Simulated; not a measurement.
# One crystal, many levels of theory: SiO2 (Stishovite), part 2 of 2

What gap does each level of theory give for SiO2 (Stishovite), and in what time?

Density functionals, hybrids and G0W0, plane waves, PAW. Known limits of the many-body steps: finite bands, screening cutoff and k mesh; no spin-orbit coupling in G0W0.

So far. Step 7 (PBE0 on the 4×4×6 mesh): Over mesh and listed points the gap is 8.520 eV, direct, at k = Γ. PBE0 against HSE06: 8.520 − 7.749 = +0.771 eV, with the same mesh, files and cutoff, and both edges at the same k points. Step 8 (DDH-PBE0 on the 4×4×6 mesh): Over mesh and listed points the gap is 9.008 eV, direct, at k = Γ. DDH-PBE0 against PBE0: 9.008 − 8.520 = +0.488 eV, with the same mesh, files and cutoff, and both edges at the same k points.

In doubt: masses and optical values from hybrid runs of this build are listed as unsure (step 10), which bears on the screening that GW takes from such a start.

## (9) G0W0@PBE, 4×4×6 mesh, 368 empty bands, screening to 230 eV

G0W0 replaces the xc potential by a self-energy built once from the orbitals of the start. Levels are corrected in the window of bands that the input names, at points of the mesh.

This step: G0W0 on PBE, plane waves, PAW.

File input.yaml:

```yaml
crystal:
  lattice:
    - [4.1773, 0.0, 0.0]
    - [0.0, 4.1773, 0.0]
    - [0.0, 0.0, 2.6652]
  atoms:
    - { symbol: Si, position: [0.0, 0.0, 0.0] }
    - { symbol: Si, position: [0.5, 0.5, 0.5] }
    - { symbol: O, position: [0.3059, 0.3059, 0.0] }
    - { symbol: O, position: [0.1941, 0.8059, 0.5] }
    - { symbol: O, position: [0.6941, 0.6941, 0.0] }
    - { symbol: O, position: [0.8059, 0.1941, 0.5] }
kpoints:
  mp_grid: { grid: [4, 4, 6] }
hamiltonian:
  xc: pbe
scf:
  occupations: { method: fixed }
gw:
  n_empty_bands: 368
  ecut_chi: 230.0
  qp_bands: [v2, c2]
  qp_kpoints: band_edges
  screening: { model: contour_deformation }
```

Run with:

```bash
dft run input.yaml --threads 3 --pin off --max-ram 92160MiB --backend cuda --events-out ev --progress --plain --runs-dir out --devices 1 --max-vram 13GiB
```

Numbers of over 12 decimals in the logs are rounded to 6 here.

The program printed:

```text
GPUs: using 1 of 1 available (devices: 1).
[...]
GPU FFT provider: cuFFT
GPU libraries: cuBLAS 13.8.2, cuFFT 12.4.0, cuSOLVER 12.3.4
Crystal: 6 atoms, lattice volume = 46.507 Å³
Basis set: ecut = 420 eV, 913 PW (Γ)
Bands: 22, of which v1, the nominal top of the filled ones, is band 16 counted from 1 (15 counted from 0)
Symmetry: 16 space group operations
[...]
k-points: 24 of 96
[...]
1    18     19.1473    -9.3134    -4.9429   -15.6869  0.8487    20.5877    20.5779  root
[...]
23    15      9.0545   -27.4394     4.6955   -21.0266  0.8055     7.3174     7.3372  root
    23    16      9.0545   -27.4394     4.6955   -21.0266  0.8055     7.3174     7.3372  root
    23    17     17.8307   -11.7729    -4.7650   -18.0596  0.8474    19.3624    19.3524  root
    23    18     17.8307   -11.7729    -4.7650   -18.0596  0.8474    19.3624    19.3524  root
[key lines of the parts left out:]
SCF converged after 6 iterations
Free energy (F): -3546.960825 eV
Fermi energy:    10.614220 eV
```

It took 19 s on 1 × NVIDIA H100 80GB HBM3 (shared by 6 runs) with 3 threads of AMD EPYC 7R13 (Zen 3), shared host; peak memory 1.7 GiB; 24 s of CPU time.

Numbers from this step:

```
bands summed                                    : 384
RPA ε∞ on this mesh (eigenvalues)               : 3.218, 3.218, 3.383
plane waves in the screening matrix             : 351
G0W0 gap over the corrected points              : 8.612 eV
k of the valence top                            : 0, 0, 0
k of the conduction bottom                      : 0, 0, 0
starting gap on the mesh                        : 5.638 eV
Z at the valence top                            : 0.8094
Z at the conduction bottom                      : 0.8441
least direct G0W0 gap over the corrected points : 8.612 eV
```

Over 5 of 24 irreducible mesh points the G0W0 gap is 8.612 eV, direct, at k = Γ. The PBE gap of this run on the mesh is 5.638 eV. The two states that bound the G0W0 gap lie that far apart at the start, so the correction of the gap is 8.612 − 5.638 = +2.974 eV.

## (10) G0W0@HSE06, 4×4×6 mesh, 368 empty bands, screening to 230 eV

This step: G0W0 on HSE06, plane waves, PAW.

Changes to input.yaml since step 9:

```diff
@@ -15,3 +15,3 @@
 hamiltonian:
-  xc: pbe
+  xc: hse06
 scf:
```

The program printed:

```text
GPUs: using 1 of 1 available (devices: 1).
[...]
GPU FFT provider: cuFFT
GPU libraries: cuBLAS 13.8.2, cuFFT 12.4.0, cuSOLVER 12.3.4
Crystal: 6 atoms, lattice volume = 46.507 Å³
Basis set: ecut = 420 eV, 913 PW (Γ)
Bands: 22, of which v1, the nominal top of the filled ones, is band 16 counted from 1 (15 counted from 0)
Symmetry: 16 space group operations
[...]
k-points: 24 of 96
[...]
1    17     18.1917   -13.7561    -4.4541   -19.3460  0.8595    19.3318    19.3275  root
     1    18     19.9181    -8.8359    -4.6131   -14.4131  0.8694    20.8854    20.8821  root
[...]
23    15      7.5585   -27.4504     4.1874   -22.4992  0.8297     6.7919     6.7947  root
    23    16      7.5585   -27.4504     4.1874   -22.4992  0.8297     6.7919     6.7947  root
    23    17     18.5911   -11.4006    -4.4893   -16.9703  0.8675    19.6753    19.6715  root
    23    18     18.5911   -11.4006    -4.4893   -16.9703  0.8675    19.6753    19.6715  root
[key lines of the parts left out:]
Free energy (F): -3547.836089 eV
Fermi energy:    9.231274 eV
```

Elapsed: 41 s, on 1 × NVIDIA H100 80GB HBM3 (shared by 6 runs) with 3 threads; peak memory 2 GiB; 42 s of CPU time.

This step gave:

| Quantity | Value |
| --- | --- |
| bands summed | 384 |
| RPA ε∞ on this mesh (eigenvalues) | 2.834, 2.834, 2.973 |
| plane waves in the screening matrix | 351 |
| G0W0 gap over the corrected points | 9.440 eV |
| k of the valence top | 0, 0, 0 |
| k of the conduction bottom | 0, 0, 0 |
| starting gap on the mesh | 7.749 eV |
| Z at the valence top | 0.8329 |
| Z at the conduction bottom | 0.8641 |
| least direct G0W0 gap over the corrected points | 9.440 eV |

Over 5 of 24 irreducible mesh points the G0W0 gap is 9.440 eV, direct, at k = Γ. The HSE06 gap of this run on the mesh is 7.749 eV. The two states that bound the G0W0 gap lie that far apart at the start, so the correction of the gap is 9.440 − 7.749 = +1.691 eV. G0W0@HSE06 against G0W0@PBE with 384 bands: 9.440 − 8.612 = +0.828 eV, with the same mesh, files and cutoffs, and both edges at the same k points.

## (11) G0W0@LDA, 4×4×6 mesh, 368 empty bands, screening to 230 eV

This step: G0W0 on LDA, plane waves, PAW.

Changes to input.yaml since step 10:

```diff
@@ -15,3 +15,3 @@
 hamiltonian:
-  xc: hse06
+  xc: lda
 scf:
```

The program printed:

```text
GPUs: using 1 of 1 available (devices: 1).
[...]
GPU FFT provider: cuFFT
GPU libraries: cuBLAS 13.8.2, cuFFT 12.4.0, cuSOLVER 12.3.4
Crystal: 6 atoms, lattice volume = 46.507 Å³
Basis set: ecut = 420 eV, 913 PW (Γ)
Bands: 22, of which v1, the nominal top of the filled ones, is band 16 counted from 1 (15 counted from 0)
Symmetry: 16 space group operations
[...]
k-points: 24 of 96
[...]
1    18     18.5937    -9.3377    -5.0437   -16.1831  0.8472    20.4114    20.3953  root
[...]
23    15      8.7355   -27.3361     4.6543   -21.1260  0.8037     7.1635     7.1797  root
    23    16      8.7355   -27.3361     4.6543   -21.1260  0.8037     7.1635     7.1797  root
    23    17     17.3631   -11.8353    -4.8588   -18.4955  0.8455    19.1791    19.1645  root
    23    18     17.3631   -11.8353    -4.8588   -18.4955  0.8455    19.1791    19.1645  root
[key lines of the parts left out:]
SCF converged after 6 iterations
Free energy (F): -3445.417450 eV
Fermi energy:    10.309819 eV
```

Run time: 17 s. Hardware: 1 × NVIDIA H100 80GB HBM3 (shared by 6 runs) with 3 threads; peak memory 1.7 GiB.

This step gave:

```yaml
bands_summed: 384
rpa_eps_infinity_on_this_mesh_eigenvalues: 3.281, 3.281, 3.446
plane_waves_in_the_screening_matrix: 351
g0w0_gap_over_the_corrected_points: 8.598 eV
k_of_the_valence_top: 0, 0, 0
k_of_the_conduction_bottom: 0, 0, 0
starting_gap_on_the_mesh: 5.615 eV
z_at_the_valence_top: 0.8075
z_at_the_conduction_bottom: 0.8416
least_direct_g0w0_gap_over_the_corrected_points: 8.598 eV
```

Over 5 of 24 irreducible mesh points the G0W0 gap is 8.598 eV, direct, at k = Γ. The LDA gap of this run on the mesh is 5.615 eV. The two states that bound the G0W0 gap lie that far apart at the start, so the correction of the gap is 8.598 − 5.615 = +2.983 eV. G0W0@LDA against G0W0@HSE06 with 384 bands: 8.598 − 9.440 = −0.842 eV, with the same mesh, files and cutoffs, and both edges at the same k points.

## (12) The ladder

Each gap is the least one over the points named; times are wall times on shared hosts, not benchmarks. A G0W0 time includes the run's own self-consistent start. Runs with listed points see these and the mesh alone, so an edge that moves elsewhere is missed. Rows marked * are further runs, not shown as steps, whose inputs differ from the G0W0 step on the same start in the columns given; solver thresholds can differ too.

| level | mesh | files, cutoff | bands summed, screening | points | gap (eV) | valence top | conduction bottom | least direct gap (eV) | time |
| --- | --- | --- | --- | --- | --- | --- | --- | --- | --- |
| LDA | 6×6×8 | soft_2 PAW, 420 eV | - | mesh and listed points | 5.615 | Γ | Γ | 5.615 | 4.8 s |
| PBEsol | 6×6×8 | soft_2 PAW, 420 eV | - | mesh and listed points | 5.586 | Γ | Γ | 5.586 | 12 s |
| PBE | 6×6×8 | soft_2 PAW, 420 eV | - | mesh and path | 5.638 | Γ | Γ | 5.638 | 9.5 s |
| r2SCAN | 6×6×8 | soft_2 PAW, 500 eV | - | mesh and listed points | 6.598 | Γ | Γ | 6.598 | 8.9 s |
| HSE06 | 4×4×6 | soft_2 PAW, 420 eV | - | mesh and listed points | 7.749 | Γ | Γ | 7.749 | 12 s |
| PBE0 | 4×4×6 | soft_2 PAW, 420 eV | - | mesh and listed points | 8.520 | Γ | Γ | 8.520 | 16 s |
| DDH-PBE0 | 4×4×6 | soft_2 PAW, 420 eV | - | mesh and listed points | 9.008 | Γ | Γ | 9.008 | 30 s |
| G0W0@PBE* | 4×4×6 | soft_2 PAW, 420 eV | 76, 69 eV | 5 of 24 irreducible mesh points | 8.301 | Γ | Γ | 8.301 | 12 s |
| G0W0@PBE* | 4×4×6 | soft_2 PAW, 420 eV | 187, 138 eV | 5 of 24 irreducible mesh points | 8.491 | Γ | Γ | 8.491 | 12 s |
| G0W0@PBE | 4×4×6 | soft_2 PAW, 420 eV | 384, 230 eV | 5 of 24 irreducible mesh points | 8.612 | Γ | Γ | 8.612 | 19 s |
| G0W0@PBE* | 4×4×4 | soft_2 PAW, 420 eV | 187, 138 eV | 5 of 18 irreducible mesh points | 8.484 | Γ | Γ | 8.484 | 8.9 s |
| G0W0@HSE06 | 4×4×6 | soft_2 PAW, 420 eV | 384, 230 eV | 5 of 24 irreducible mesh points | 9.440 | Γ | Γ | 9.440 | 41 s |
| G0W0@LDA | 4×4×6 | soft_2 PAW, 420 eV | 384, 230 eV | 5 of 24 irreducible mesh points | 8.598 | Γ | Γ | 8.598 | 17 s |

## (13) What came out

| Quantity | Value |
| --- | --- |
| LDA, over mesh and listed points | 5.615 eV |
| PBEsol, over mesh and listed points | 5.586 eV |
| PBE, over mesh and path | 5.638 eV |
| r2SCAN, over mesh and listed points | 6.598 eV |
| HSE06, over mesh and listed points | 7.749 eV |
| PBE0, over mesh and listed points | 8.520 eV |
| DDH-PBE0, over mesh and listed points | 9.008 eV |
| G0W0@PBE (384 bands, 4×4×6), over 5 of 24 irreducible mesh points | 8.612 eV |
| G0W0@HSE06, over 5 of 24 irreducible mesh points | 9.440 eV |
| G0W0@LDA, over 5 of 24 irreducible mesh points | 8.598 eV |
| known limits | finite bands, screening cutoff and k mesh; no spin-orbit coupling in G0W0 |

**Reading.** The rows run from 5.586 eV (PBEsol) to 9.440 eV (G0W0@HSE06). They differ in mesh, plane-wave cutoff, bands and screening cutoff of G0W0 and the points over which the gap was sought as well as in level, so only pairs that share these are like for like. PBEsol against LDA: 5.586 − 5.615 = −0.029 eV, with the same mesh, files and cutoff, and both edges at the same k points. PBE against PBEsol: 5.638 − 5.586 = +0.052 eV, with the same mesh, files and cutoff, and both edges at the same k points. PBE0 against HSE06: 8.520 − 7.749 = +0.771 eV, with the same mesh, files and cutoff, and both edges at the same k points. DDH-PBE0 against PBE0: 9.008 − 8.520 = +0.488 eV, with the same mesh, files and cutoff, and both edges at the same k points. G0W0@HSE06 against G0W0@PBE with 384 bands: 9.440 − 8.612 = +0.828 eV, with the same mesh, files and cutoffs, and both edges at the same k points. G0W0@LDA against G0W0@HSE06 with 384 bands: 8.598 − 9.440 = −0.842 eV, with the same mesh, files and cutoffs, and both edges at the same k points. The dielectric-dependent hybrid took 0.291 of exact exchange, against 0.25 in PBE0. G0W0@PBE (384 bands, 4×4×6) moves the gap of its own start on the mesh by 8.612 − 5.638 = +2.974 eV, between the same two levels. Both edges that PBE shows over mesh and path lie at k points where levels were corrected. Levels at other points were not corrected, so a lower G0W0 gap elsewhere in the zone is not ruled out. G0W0@HSE06 moves the gap of its own start on the mesh by 9.440 − 7.749 = +1.691 eV, between the same two levels. Both edges that HSE06 shows over mesh and listed points lie at k points where levels were corrected. Levels at other points were not corrected, so a lower G0W0 gap elsewhere in the zone is not ruled out. G0W0@LDA moves the gap of its own start on the mesh by 8.598 − 5.615 = +2.983 eV, between the same two levels. Both edges that LDA shows over mesh and listed points lie at k points where levels were corrected. Levels at other points were not corrected, so a lower G0W0 gap elsewhere in the zone is not ruled out. For G0W0@PBE: from 76 bands and 69 eV to 384 bands and 230 eV the gap moves by 8.612 − 8.301 = +0.311 eV (rung by rung 8.301, 8.491, 8.612 eV); bands and screening cutoff rise together, so their parts are not told apart. A line in one over the bands through the two highest rungs gives 8.612 + (8.612 − 8.491) × 187 / (384 − 187) = 8.727 eV, and through the pair below 8.491 + (8.491 − 8.301) × 76 / (187 − 76) = 8.621 eV. The two differ by 0.106 eV, not under the 0.030 eV asked, so the law does not hold well over these rungs and the limit is not known. The other G0W0 rows are shown at one basis each (384 bands), so their distance from the limit is not known here. With the 4×4×4 mesh in place of the 4×4×6 mesh and all else as in the G0W0@PBE row with 187 bands, the gap differs by 8.484 − 8.491 = −0.007 eV, and that of the start by 5.636 − 5.638 = −0.002 eV. The G0W0 runs are scalar-relativistic. G0W0@PBE runs of this series with other atomic data on the same mesh, not shown as steps, give 8.723 eV (hard PAW, 930 eV, 562 bands, screening to 299 eV); where bands and cutoffs differ too, the part of the files is not isolated.

[Paths, hosts, dates, memory and timing lines, banners, echoed tables and standing remarks are left out of the program output.]

[Logs are printed without paths, hosts, clocks, repeated set-up lines and the standing remarks that a program may print on its own settings, such as how far it seeks lower states.]

[Runs of the session that timed out or met a known fault of the program may be left out.]

[Cells called generated may have been cut or substituted from an entry of the Crystallography Open Database or the Materials Project.]

[Hosts, paths, dates, database ids (printed as entryN), source tags and the programs' standing remarks are cut or masked in the printed files.]

[Where an RPA ε∞ is given, it is that of the G0W0 mesh and is not shown converged in it. Names of k-points follow the symmetry that the program found, which can be lower than the space group named. Band edges on a path are those of the sampled points; other points can move an edge, and change direct to indirect where valleys lie close.]

[Hybrid gaps are those of their k-mesh and are not shown converged in it.]
